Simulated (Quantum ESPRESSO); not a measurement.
# Bands by layer and vacuum level of monolayer SiS2, part 5 of 5

Wanted: the bands by layer, the work function or ionisation potential, and valence spectra of monolayer SiS2.

Quantum ESPRESSO 7.5; DFT, PBEsol, plane waves, ultrasoft GBRV pseudopotentials, scalar-relativistic.

So far, gap on the k-mesh (eV): step 2 (relaxing the atoms) 3.36; step 3 (self-consistent run) 3.35.

**6. Bands by layer (continued)**

A(k,E), total over k along the path and E. Zero: valence-band maximum.

Ten even steps from '0' (0.17 eV⁻¹) to '9' (6.52 eV⁻¹), each cell a mean:
```
8998887777777777777776555545556667888
7777889999877765555566677666677888877
7888888888877777777766667888776545677
5554444444556666655555542211235666655
6677766555544333333334457899876666666
2222334444455555444445565444444433222
0000001111111112233322100000000000000
0000000000000000000000000000000000000
0000000000000000000000000000000000000
0000000000000000000000000000000000000
0000000000000000000000000000000000000
1111111111111111111111222222222211111
6778888888888999999888877777666677766
8777777777777765444445556666666666778
9998877666666678877777665555567899999
4444567888887766677777888998876544444
4444433222233445554444444444444444444
4433222212223344444444443222333444444
6666555555555544444445556777766555566
4445566666655444444444444444444444444
3332221111111110000000000000011122333
2222333333332211111111122222333333222
```
Columns: k along the path (Å⁻¹) from 0 to 1.86; rows upwards: E (eV) from -5.62 to 6.79.

A(k,E), top over k along the path and E. Zero: valence-band maximum.

Values in eV⁻¹, 12 rows by 16 columns, each cell a mean:
```
1.54 1.49 1.49 1.50 1.45 1.33 1.20 1.17 1.20 1.14 1.07 1.04 1.13 1.34 1.50 1.55
1.25 1.21 1.19 1.17 1.20 1.28 1.27 1.15 1.11 1.05 0.97 0.97 0.97 1.01 1.13 1.25
1.00 1.02 0.97 0.94 0.93 0.87 0.82 0.90 0.92 0.96 1.16 1.26 1.23 1.13 1.01 0.98
0.14 0.22 0.29 0.34 0.35 0.38 0.47 0.49 0.48 0.44 0.26 0.17 0.18 0.17 0.14 0.13
0.05 0.05 0.06 0.06 0.06 0.06 0.06 0.07 0.07 0.06 0.06 0.06 0.06 0.05 0.05 0.05
0.07 0.07 0.08 0.08 0.08 0.08 0.08 0.08 0.08 0.08 0.09 0.09 0.09 0.08 0.08 0.07
0.74 0.85 0.95 0.97 0.94 0.87 0.97 1.05 1.05 1.03 1.00 0.99 0.94 0.87 0.82 0.74
1.74 1.56 1.40 1.33 1.39 1.47 1.33 1.12 1.10 1.17 1.22 1.23 1.29 1.40 1.57 1.74
0.97 1.14 1.32 1.44 1.43 1.40 1.43 1.55 1.57 1.53 1.52 1.51 1.42 1.24 1.07 0.95
0.93 0.82 0.63 0.51 0.53 0.61 0.70 0.77 0.77 0.74 0.70 0.68 0.74 0.87 0.92 0.94
0.88 0.89 0.96 1.01 0.98 0.91 0.84 0.79 0.79 0.81 0.85 0.86 0.88 0.89 0.89 0.88
0.60 0.58 0.56 0.53 0.51 0.41 0.31 0.27 0.26 0.30 0.36 0.40 0.48 0.55 0.58 0.60
```
Columns: k along the path (Å⁻¹) from 0 to 1.86; rows upwards: E (eV) from -5.62 to 6.79.

A(k,E), middle over k along the path and E. Zero: valence-band maximum.

Ten even steps from '_' (0.02 eV⁻¹) to '@' (1.35 eV⁻¹), each cell a mean:
```
++++++++++++++++++++++++++++++****########**++++================--====++++
******######%%%%%%%%##********************####%%%%############%%%%%%##****
%%%%%%%%%%%%%%%%%%%%%%%%############%%##########%%@@@@@@@@%%##++++**##%%%%
++++================++++********++========++++==::::..::::--++******++++++
****####**++++========------------------------++**%%@@%%%%##**************
------------============++++++============++++++++==----========----------
____________..................::::------::....____________________________
__________________________________________________________________________
__________________________________________________________________________
__________________________________________________________________________
__________________________________________________________________________
__________________________________________________________________________
::::::::------------------------------::::::::::::::::::::::::::::::::::::
----------------::::::::--::::::::::::::::::::::::::::::::::::::::--------
++++========------------------==========----------::::::----======++++++++
::::::::----================----------------==============------::::::::::
::::::::::::::::....::::::::----------------::::::::::::::::::::::::::::::
--::::::................::::::------------------::::::::::::--------------
==============================================++************++++==========
------====++++++++++++++==========================================--------
------::::::....................____________________________......::------
::::::------------------::........__________............::::::------::::::
```
Columns: k along the path (Å⁻¹) from 0 to 1.86; rows upwards: E (eV) from -5.62 to 6.79.

Peaks of A(k,E) at the labelled points: for each region the eleven nearest the zero at most, each over 6 % of that point's highest, and the highest may be left out; weight and spread sum the levels within three half widths or 0.3 eV, so near peaks share levels. Peaks of the spectral function, the first 40 of 132 rows:

| point | weight on | E (eV) | A (1/eV) | weight near the peak | rms spread of levels (eV) |
| --- | --- | --- | --- | --- | --- |
| X | total | -4.44 | 4.801 | 2 | 0 |
| X | total | -3.74 | 5.296 | 4 | 0.182 |
| X | total | -3.4 | 5.312 | 4 | 0.182 |
| X | total | -2.72 | 4.856 | 2 | 0 |
| X | total | -1.72 | 5.972 | 6 | 0.178 |
| X | total | -1.38 | 8.681 | 6 | 0.178 |
| X | total | -0.64 | 8.753 | 6 | 0.214 |
| X | total | -0.22 | 5.376 | 4 | 0.202 |
| X | total | 4 | 5.118 | 4 | 0.186 |
| X | total | 4.36 | 5.371 | 4 | 0.186 |
| X | total | 4.94 | 5.538 | 4 | 0.191 |
| X | top | -4.44 | 1.172 | 0.476 | 0 |
| X | top | -3.74 | 1.481 | 1.08 | 0.182 |
| X | top | -3.4 | 1.388 | 1.08 | 0.182 |
| X | top | -2.72 | 1.385 | 0.571 | 0 |
| X | top | -1.72 | 1.838 | 1.849 | 0.177 |
| X | top | -1.38 | 2.661 | 1.849 | 0.177 |
| X | top | -0.64 | 2.579 | 1.796 | 0.216 |
| X | top | -0.22 | 1.656 | 1.222 | 0.202 |
| X | top | 4 | 1.375 | 1.072 | 0.186 |
| X | top | 4.36 | 1.435 | 1.072 | 0.186 |
| X | top | 4.94 | 1.468 | 1.068 | 0.191 |
| X | middle | -4.44 | 0.818 | 0.341 | 0 |
| X | middle | -3.74 | 0.748 | 0.577 | 0.182 |
| X | middle | -3.4 | 0.792 | 0.577 | 0.182 |
| X | middle | -2.72 | 0.729 | 0.304 | 0 |
| X | middle | -1.74 | 0.807 | 0.685 | 0.182 |
| X | middle | -1.4 | 0.888 | 0.685 | 0.182 |
| X | middle | -0.66 | 0.752 | 0.34 | 0.043 |
| X | middle | -0.22 | 0.394 | 0.295 | 0.201 |
| X | middle | 4 | 1.281 | 0.884 | 0.182 |
| X | middle | 4.36 | 1.012 | 0.884 | 0.182 |
| X | middle | 4.96 | 1.073 | 0.893 | 0.188 |
| Γ | total | -5.24 | 2.977 | 2 | 0.123 |
| Γ | total | -4.2 | 6.031 | 4 | 0.178 |
| Γ | total | -3.84 | 4.095 | 5 | 0.297 |
| Γ | total | -3.6 | 4.25 | 3 | 0.163 |
| Γ | total | -2.02 | 7.586 | 5 | 0.222 |
| Γ | total | -1.52 | 6.602 | 3 | 0.059 |
| Γ | total | -0.74 | 7.205 | 5 | 0.217 |

States with weight above 0.08 nearest the zero at X of the zone, within the window kept, -5.9 to 6.8 eV (levels that the program groups as degenerate share a row):

| E (eV) | weight, total | weight, top | weight, middle |
| --- | --- | --- | --- |
| -3.76 | 2.00 | 0.57 | 0.28 |
| -3.39 | 2.00 | 0.51 | 0.30 |
| -2.72 | 2.00 | 0.57 | 0.30 |
| -1.75 | 2.00 | 0.62 | 0.30 |
| -1.44 | 2.00 | 0.62 | 0.22 |
| -1.33 | 2.00 | 0.61 | 0.17 |
| -0.70 | 2.00 | 0.57 | 0.18 |
| -0.61 | 2.00 | 0.60 | 0.16 |
| -0.21 | 2.00 | 0.62 | 0.14 |
| 4.00 | 2.00 | 0.54 | 0.53 |

States with weight above 0.08 nearest the zero at Γ of the zone, within the window kept, -5.9 to 6.8 eV (levels that the program groups as degenerate share a row):

| E (eV) | weight, total | weight, top | weight, middle |
| --- | --- | --- | --- |
| -1.61 | 1.00 | 0.29 | 0.11 |
| -1.52 | 1.00 | 0.30 | 0.12 |
| -1.47 | 1.00 | 0.33 | 0.13 |
| -0.80 | 1.00 | 0.30 | 0.08 |
| -0.74 | 1.00 | 0.28 | 0.11 |
| -0.72 | 1.00 | 0.31 | 0.06 |
| -0.33 | 1.00 | 0.30 | 0.09 |
| -0.30 | 1.00 | 0.30 | 0.08 |
| -0.27 | 1.00 | 0.30 | 0.07 |
| -0.16 | 1.00 | 0.29 | 0.08 |

States with weight above 0.08 nearest the zero at Y of the zone, within the window kept, -5.9 to 6.8 eV (levels that the program groups as degenerate share a row):

| E (eV) | weight, total | weight, top | weight, middle |
| --- | --- | --- | --- |
| -3.65 | 2.00 | 0.46 | 0.38 |
| -3.09 | 2.00 | 0.54 | 0.31 |
| -2.37 | 2.00 | 0.55 | 0.32 |
| -2.05 | 2.00 | 0.62 | 0.14 |
| -1.58 | 2.00 | 0.62 | 0.26 |
| -1.52 | 2.00 | 0.59 | 0.18 |
| -0.65 | 2.00 | 0.60 | 0.18 |
| -0.24 | 2.00 | 0.60 | 0.15 |
| -0.20 | 2.00 | 0.64 | 0.11 |
| 3.35 | 2.00 | 0.46 | 0.41 |

States with weight above 0.08 nearest the zero at S of the zone, within the window kept, -5.9 to 6.8 eV (levels that the program groups as degenerate share a row):

| E (eV) | weight, total | weight, top | weight, middle |
| --- | --- | --- | --- |
| -3.62 | 2.00 | 0.47 | 0.38 |
| -3.50 | 2.00 | 0.50 | 0.40 |
| -2.29 | 2.00 | 0.57 | 0.22 |
| -2.12 | 2.00 | 0.61 | 0.19 |
| -1.81 | 2.00 | 0.64 | 0.20 |
| -1.19 | 2.00 | 0.59 | 0.25 |
| -0.78 | 2.00 | 0.62 | 0.15 |
| -0.32 | 2.00 | 0.60 | 0.16 |
| -0.01 | 2.00 | 0.62 | 0.13 |
| 4.00 | 2.00 | 0.54 | 0.31 |

**7. What came out**

```json
{
 "ionisation potential": "6.57 eV",
 "electron affinity (Kohn–Sham)": "3.26 eV"
}
```

**Reading.** The valence top of monolayer SiS2 lies 6.57 eV below the vacuum and the lowest empty level 3.26 eV. The gap on the path is indirect, from a point between S and X to a point between Γ and Y. At 21.2 eV the valence spectrum has its highest listed peaks within 10.1 eV at 0.3 eV (S 3p), 1.6 eV (S 3p), 3.4 eV (S 3p), 3.7 eV (S 3p) and 4.3 eV (S 3p). At 1486.7 eV the valence spectrum has its highest listed peaks within 13 eV at 0.3 eV (S 3p), 1.6 eV (S 3p), 4.3 eV (S 3p), 5.4 eV (S 3s) and 11.7 eV (S 3s). The shell named is the one with most of the intensity, cross sections included, not always the one with most states there. In the main run, from 1486.7 eV towards hard X-rays the S 3s share grows by 21 points, as its cross section falls more slowly with photon energy than those of the shells it gains on. The structure comes from a computed Materials Project entry, not from a measurement. The in-plane lattice is the parent's, not this functional's own, and band edges are sensitive to such strain. Where the k-mesh misses a band edge that the path finds, ionisation potential and affinity are moved to the path's edges (step: bands potential). The affinity uses the Kohn–Sham gap, which is too small, so the true affinity is lower and the true ionisation potential usually higher.

Measured cost of this study's runs, whether or not they are used above (SiS2, 12 atoms, cutoff 544.2 eV), on shared hosts:

| program | run | level | k-mesh | hardware | wall time |
| --- | --- | --- | --- | --- | --- |
| Quantum ESPRESSO's pw.x | relaxation of atoms | PBEsol+D3(BJ) | 4×4×1 | 4 MPI ranks of Intel Xeon at 2.70GHz | 9.4 min |
| Quantum ESPRESSO's pw.x | SCF | PBEsol | 4×6×1 | 4 MPI ranks of Intel Xeon at 2.70GHz | 4 min |
| Quantum ESPRESSO's pp.x and average.x | post-processing | PBEsol | 4×6×1 | 1 thread of Intel Xeon at 2.70GHz | 6.9 s |
| Quantum ESPRESSO's projwfc.x | projections | PBEsol | 4×6×1 | 4 MPI ranks of Intel Xeon at 2.70GHz | 4 s |
| Quantum ESPRESSO's pw.x | bands at fixed density | PBEsol | – | 4 MPI ranks of Intel Xeon at 2.70GHz | 8.1 min |

Each time is that of one step. Some steps read the files of earlier runs, which need not all be listed here.

[Logs are printed without paths, hosts, clocks, repeated set-up lines and the standing remarks that a program may print on its own settings, such as how far it seeks lower states.]

[Hosts, paths, dates, database ids (printed as entryN), source tags and the programs' standing remarks are cut or masked in the printed files.]

[Maps of the electrostatic potential energy from the unnamed code leave out the sawtooth potential of an applied field or a dipole correction, so their vacuum need not be flat; work functions include it.]
